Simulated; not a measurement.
# Ba_Li in LiF (Fm-3m), charge +1, part 2 of 2

Aim: the structure, spin and electronic states of Ba_Li in LiF (Fm-3m) with charge +1. The model is a cell of 54 host atoms with 1 Li taken out and 1 Ba put in.

Plane-wave PAW DFT, PBEsol; relaxation and single points of a defect supercell at fixed charge in a uniform background.

So far: Starting point; Geometry, PBEsol.

## 3. Single point

Level of this step: plane-wave PAW DFT, PBEsol; single point of a charged defect supercell on the structure relaxed with PBEsol; PAW set soft_1.

Defect states can disperse in a cell of this size, so the energy is taken again at a 2×2×2 shifted mesh, on the relaxed structure. This run also reports how far each state near the gap is spread.

The sampling is now a 2×2×2 shifted mesh.

File qp1.point/input.yaml:

```yaml
crystal:
  checkpoint: "../qp1.relax.run"
  host: checkpoint
total_charge: 1
basis:
  ecutwfc: 420
  xc_grid: 2
hamiltonian:
  xc: pbesol
  pseudopotentials: { kind: paw, paw: { folder: soft_1 }, xc_functional: pbe }
kpoints:
  mp_grid: { grid: [2, 2, 2], shift: [0.5, 0.5, 0.5] }
scf:
  occupations: { method: fermi_dirac, width: 0.01 }
  max_iter: 60
output:
  forces: true
  eigenvalues: true
  charged_corrections:
    epsilon: 2.09
    static_epsilon: 9.46
    defect_position: [0.666667, 0.666667, 0.333333]
  eigenstates: { localisation: true }
  populations: true
  band_densities: [{ bands: [v1, v1] }, { bands: [c1, c1] }]
  write_density: true
  write_potential: true
  volumetric_format: npy
checkpoint:
  read: "../qp1.relax.run"
  write: "../qp1.point.run"
  compress: false
  write_wavefunctions: false
  write_every: 100000
```

On the command line:

```bash
dft run input.yaml --threads 4 --pin off --max-ram 7536MiB --backend cpu --events-out ev --progress --plain --runs-dir out
```

Numbers of over 12 decimals in the logs are rounded to 6 here.

Output:

```text
[...]
crystal.checkpoint: the structure is that of <dir>, a `relax` run, at its step 5: its result, under pbesol at a charge of 1 e; 54 atoms read, 0 with a starting moment; crystal.structure_sha256 for this input is
[...]
Crystal: 54 atoms, lattice volume = 434.138 Å³
Basis set: ecut = 420 eV, 8441 PW (Γ), exchange–correlation on 120×120×120 points (8 copies of the dense FFT grid, shifted against one another)
Bands: 192, of which v1, the nominal top of the filled ones, is band 138 counted from 1 (137 counted from 0)
Symmetry: 1 space group operations
[...]
k-points: 4 of 8 (time reversal used)
[...]
Stability of the state it starts from, as read at its close in the unpolarized treatment: not read negative (Ritz values of 1 − χ₀K, real part plus size of imaginary part, from 1.0 to 1.3, by its mixing steps under no symmetry)
[...]
iter 1 solved again at ethr=7.22e-7 eV; its pass at ethr=3.10e-3 eV (dr2=1.99e-3 eV) is discarded
[...]
SCF iter   6: F=-32840.238448 eV  HF=-32840.238448 eV  |F-HF|=1.38e-10  |Δ(HF+E_count)|=   6.29e-8  Δρ=1.13e-6  dr2=4.88e-9  ethr=3.62e-11  ⟨swp⟩=5.0  Hψ=3950  notcnv=0
SCF 1 converged in 6 iterations: F = -32840.238448 eV  dr2 = 4.88e-9
[...]
SCF converged after 6 iterations
Free energy (F): -32840.238448 eV
[...]
Internal energy: -32840.238448 eV  (E = F + TS)
E sigma→0 (E₀):  -32840.238448 eV
Fermi energy:    6.600597 eV
[...]
--- Forces (eV/Å), atoms counted from 1 ---
  atom   1  Li    -0.00236292    -0.00109917    -0.00501470
  atom   2  F     -0.00279389    -0.00281946     0.00096107
  [... 18 atoms left out ...]
  atom  21  Li    -0.00353318     0.00233217     0.00004743
  [... 6 atoms left out ...]
  atom  28  F     -0.00214530    -0.00127507    -0.00509415
  [... 3 atoms left out ...]
  atom  32  F     -0.00247843    -0.00556430    -0.00276039
  [... 1 atom left out ...]
  atom  34  F      0.00536498     0.00298396     0.00115598
  [... 2 atoms left out ...]
  atom  37  Li    -0.00020403     0.00238157    -0.00266268
  [... 6 atoms left out ...]
  atom  44  F     -0.00537014    -0.00083417    -0.00266061
  [... 1 atom left out ...]
  atom  46  F      0.00039544     0.00338023    -0.00043339
  [... 2 atoms left out ...]
  atom  49  Li     0.00236417     0.00138265     0.00067236
  atom  50  F      0.00127968     0.00148989     0.00536709
  atom  51  Ba     0.00048480    -0.00185515     0.00153263
  [... 3 atoms left out ...]
  max |Σ_I F_I| component: 5.51e-6 eV/Å
--- Charged-cell corrections in eV (Makov–Payne, q = +1.000 e, ε = 2.090 of the electrons, 9.460 with the ions) ---
[...]
E_corr1          = +1.314032  (monopole, q²α_M/2εL)
  F Makov-Payne    = n/a  (the rows are of the electrons' constant alone; dft place-levels tells what screens the charge)
[...]
--- Band table (eV) ---
[...]
[... further k-points left out ...]
--- Löwdin populations: 54 sites ---
  site symbol       q [e]
     0     Li      2.2180
     1      F      7.7209
  [... 18 atoms left out ...]
    20     Li      2.2306
  [... 6 atoms left out ...]
    27      F      7.7172
  [... 3 atoms left out ...]
    31      F      7.7171
  [... 1 atom left out ...]
    33      F      7.7171
  [... 2 atoms left out ...]
    36     Li      2.2306
  [... 6 atoms left out ...]
    43      F      7.7172
  [... 1 atom left out ...]
    45      F      7.7172
  [... 2 atoms left out ...]
    48     Li      2.2307
    49      F      7.7171
    50     Ba      8.0198
  [... 3 atoms left out ...]
  spilling = 0.006491 (of n_electrons = 276.000000)
--- Band densities, each state counted as filled ---
  window                                       electrons  max residual (eV)  cut levels
  bands: [v1, v1]                               2.000000             1.7e-9           1
  bands: [c1, c1]                               2.000000             3.0e-5           0
```

It took 30 s on 4 threads of Arm Neoverse V1, shared host; peak memory 1.8 GiB.

Under PBEsol at a 2×2×2 shifted mesh the largest force component on this structure is 0.01 eV/Å.

States next to the filling edge at the first k-point, on the run's own zero (eigenstates.tsv). The participation number counts the atoms that a state is spread over, of 54; bands count from 0.

```csv
spin,band,energy (eV),occupation,participation,largest share on,share
both,132,1.833,2.00,21.0,F44,0.06
both,133,1.912,2.00,26.9,F24,0.06
both,134,1.913,2.00,26.7,F12,0.06
both,135,1.953,2.00,12.4,F34,0.11
both,136,2.177,2.00,10.0,F46,0.19
both,137,2.178,2.00,10.0,F44,0.17
both,138,10.998,0.00,6.7,Ba51,0.36
both,139,11.090,0.00,5.6,Ba51,0.39
both,140,11.092,0.00,5.6,Ba51,0.39
both,141,11.172,0.00,44.0,Ba51,0.05
both,142,12.265,0.00,49.2,Ba51,0.04
```

Under PBEsol at the first k-point of a 2×2×2 shifted mesh, the highest filled state is spread over 10 of 54 atoms, and the lowest empty one, 8.82 eV above it, is spread over 7 of 54 atoms.

Valence electrons by atom (Löwdin), nearest atoms first, with the excess over far atoms of the same element, which can also hold differences between inequivalent host sites (the log counts sites from 0):

```
atom  distance from the centre (Å)  electrons  excess
Ba51                          0.02      8.020       -
 F32                          2.32      7.717  -0.004
 F50                          2.33      7.717  -0.004
 F44                          2.33      7.717  -0.004
 F34                          2.33      7.717  -0.004
 F28                          2.34      7.717  -0.003
 F46                          2.35      7.717  -0.004
Li37                          2.98      2.231   0.013
```

Smooth density of the highest filled band in the ac plane at fractional y = 0.667, through the centre, with atoms of Li and Ba within 0.45 Å of it.

Ten steps, logarithmic in the rise over the least value, from '_' (0.000 Å⁻³) to '@' (0.068 Å⁻³), each cell a mean:
```
________________________________________________
________________________________________________
________________________________________________
________________________________________________
________________________________________________
________________________________________________
________..______________________________________
________________________________________________
________________________....____________________
________________________........________________
__________________________....____....__________
__________________..____::--====::......________
__________________......==**######==......______
__________________....::++##%%@@@@%%++......____
__________________..__::**%%%%##@@@@%%==....____
______________________..++%%@@####@@@@**::______
____________________..__--##@@@@##%%@@##==__..__
______________________....==%%@@@@%%%%##==....__
______________________......==##%%%%##**--......
________________________....__::++++++==::__....
__________________________....__....::..________
____________________________________....________
__________________________________......________
________________________________________________
```
Columns run along a (8.5 Å), rows up along c (8.5 Å). Atoms in or near the plane, at fractional coordinates: Li at (0.02, 0.98), Li at (0.02, 0.33), Li at (0.00, 0.67), Li at (0.33, 0.00), Li at (0.31, 0.33), Li at (0.31, 0.69), Li at (0.67, 0.98), Ba at (0.67, 0.34), Li at (0.67, 0.69).

Smooth density of the lowest empty band in the ac plane at fractional y = 0.667, through the centre, with atoms of Li and Ba within 0.45 Å of it.

Ten steps, logarithmic in the rise over the least value, from '_' (0.000 Å⁻³) to '@' (0.082 Å⁻³), each cell a mean:
```
----..______________________..::--::::--------::
::::..________________________..::..............
__....__________________________________________
________________________________________________
________________________________________________
__________............__..........______________
__________..::--::::::::::::..::--..____________
..__________::------========------::____________
____________..::--==++******++++==::..__________
____________..--==++**########**++==--..________
____________..--++**##%%%%%%%%%%##**++--..______
____________..--++**##%%@@@@@@@@%%##**==--..____
____________..--++**%%@@@@@@@@@@@@@@%%**==--..__
____________..--==**%%@@@@@@@@@@@@@@@@##**==--..
::..________..::==**##%%@@@@%%%%%%@@@@@@##**==::
----..______::----++##%%@@@@%%%%@@%%@@@@%%##++==
--::..______..::::==**##%%@@@@%%%%%%@@@@@@%%**++
--....________....::==**##%%@@@@%%%%@@@@@@%%##++
==::..____________..::==**##%%@@@@@@@@@@@@%%##**
==::..______________..::==**##%%@@@@@@@@@@%%##**
==::__________________..::==**##%%%%@@@@%%%%##**
==::..__________________..::==****####%%####**++
--::..____________________..::==++**********++==
--....__________..__________..::--====++++++==--
```
Columns run along a (8.5 Å), rows up along c (8.5 Å). Atoms in or near the plane, at fractional coordinates: Li at (0.02, 0.98), Li at (0.02, 0.33), Li at (0.00, 0.67), Li at (0.33, 0.00), Li at (0.31, 0.33), Li at (0.31, 0.69), Li at (0.67, 0.98), Ba at (0.67, 0.34), Li at (0.67, 0.69).

Valence density in the ac plane at fractional y = 0.667, through the centre, with atoms of Li and Ba within 0.45 Å of it. It is the smooth field of the valence electrons, not physical close to the nuclei.

Ten steps, logarithmic in the rise over the least value, from '_' (0.1 e/Å³) to '@' (7.5 e/Å³), each cell a mean:
```
@@@@++______..**@@##::______::%%@@##::______..**
**##==......__..====..__......==##**::__....__..
..::..__......__________......__..::____......__
____..____....____________....____....____....__
__......__________......__________......________
..__........====::__......__--++--........__..::
##::__..__..##@@##::__..____==%%%%++__..____==##
@@**..______**@@@@++________--%%@@##..______==%%
@@##::______::**##++__________==##**::______..**
====..__....____....____________....____....__..
________......____________....__________......__
____..____....________..::::--::..________....__
__......______________..--==++++==::..__________
..........__::::______..==++****++==::..______::
##==........**##++____..--++**++++**==::____::**
@@%%==____..##@@@@==____--++**====++**--..__..##
%%%%++______==%%%%++____..==++++++++**==::____==
--++--__......--++--______::==++******++::..____
________......____________..::==++++++==::..____
__....____....______..________..::------..______
__......__________......__________......________
____....____..::..__......______________________
++::__..____==##**::__..____--++==__________..++
@@##::______==@@@@**..______==%%%%++________::##
```
Columns run along a (8.5 Å), rows up along c (8.5 Å). Atoms in or near the plane, at fractional coordinates: Li at (0.02, 0.98), Li at (0.02, 0.33), Li at (0.00, 0.67), Li at (0.33, 0.00), Li at (0.31, 0.33), Li at (0.31, 0.69), Li at (0.67, 0.98), Ba at (0.67, 0.34), Li at (0.67, 0.69).

From the caveats of place-levels on the PBEsol run of this state at a 2×2×2 shifted mesh, each cut to its opening words:

- charge +1: it parts from the run at its places by a charge that spreads by about 1.5 Å along one vector (1.2 Å or more is wide), by its potential at epsilon 2.09, taken [...]
- charge +1: its alignment with the host at atomic sites is doubtful: the cell is too small to show whether the defect's potential has decayed: take a larger one

## 4. Results

```json
{"charge": "+1", "total moment": "none, the run has no spin polarisation", "energy gained in the first finished relaxation of this state as set up": "9.29 eV, from the randomly displaced start", "largest displacement from the ideal sites": "0.34 Å", "neighbours of Ba51": "F 2.33, F 2.33, F 2.33, F 2.34, F 2.34, F 2.34 Å", "move of Ba51 off its site": "0.01 Å", "highest filled state at the first k-point": "spread over 10 of 54 atoms", "lowest empty state at the first k-point": "8.82 eV above it, spread over 7 of 54 atoms"}
```

At charge +1 the cell relaxes by 9.29 eV from its start (a figure that depends in part on that start) in its first finished relaxation; after the last one (PBEsol) atoms stand up to 0.34 Å from the ideal sites; at the first k-point the highest filled state is spread over 10 of 54 atoms and the lowest empty one lies 8.82 eV above it. place-levels (PBEsol) holds charge +1 at 0 μB, and puts (+1/0) at 8.39 eV above the valence top, with a gap of 9.06 eV. The energy fell by 9.294 eV from the randomly displaced start; against the sites as typed, F28 ends farthest off, by 0.34 Å, once the mean shift is taken out. Against a neutral run at the same places, place-levels reads the difference in charge as wide (1.45 Å where it is widest against the cell, wide from 1.20 Å); the carrier so read can be that of either run. What this leaves open: the images are only 8.5 Å apart; PBEsol makes the gap too small and tends to spread out bound carriers; spin–orbit coupling, which can matter with heavy atoms, is left out.

[Logs are printed without paths, hosts, clocks, repeated set-up lines and the standing remarks that a program may print on its own settings, such as how far it seeks lower states.]

[Hosts, paths, dates, database ids (printed as entryN), source tags and the programs' standing remarks are cut or masked in the printed files.]

[A defect's name tells the site on which it was built; relaxed atoms can leave that site.]

[For some hosts the program warned that the k-mesh of the response run may be too coarse for force constants and the static dielectric constant; such warnings are not shown here.]
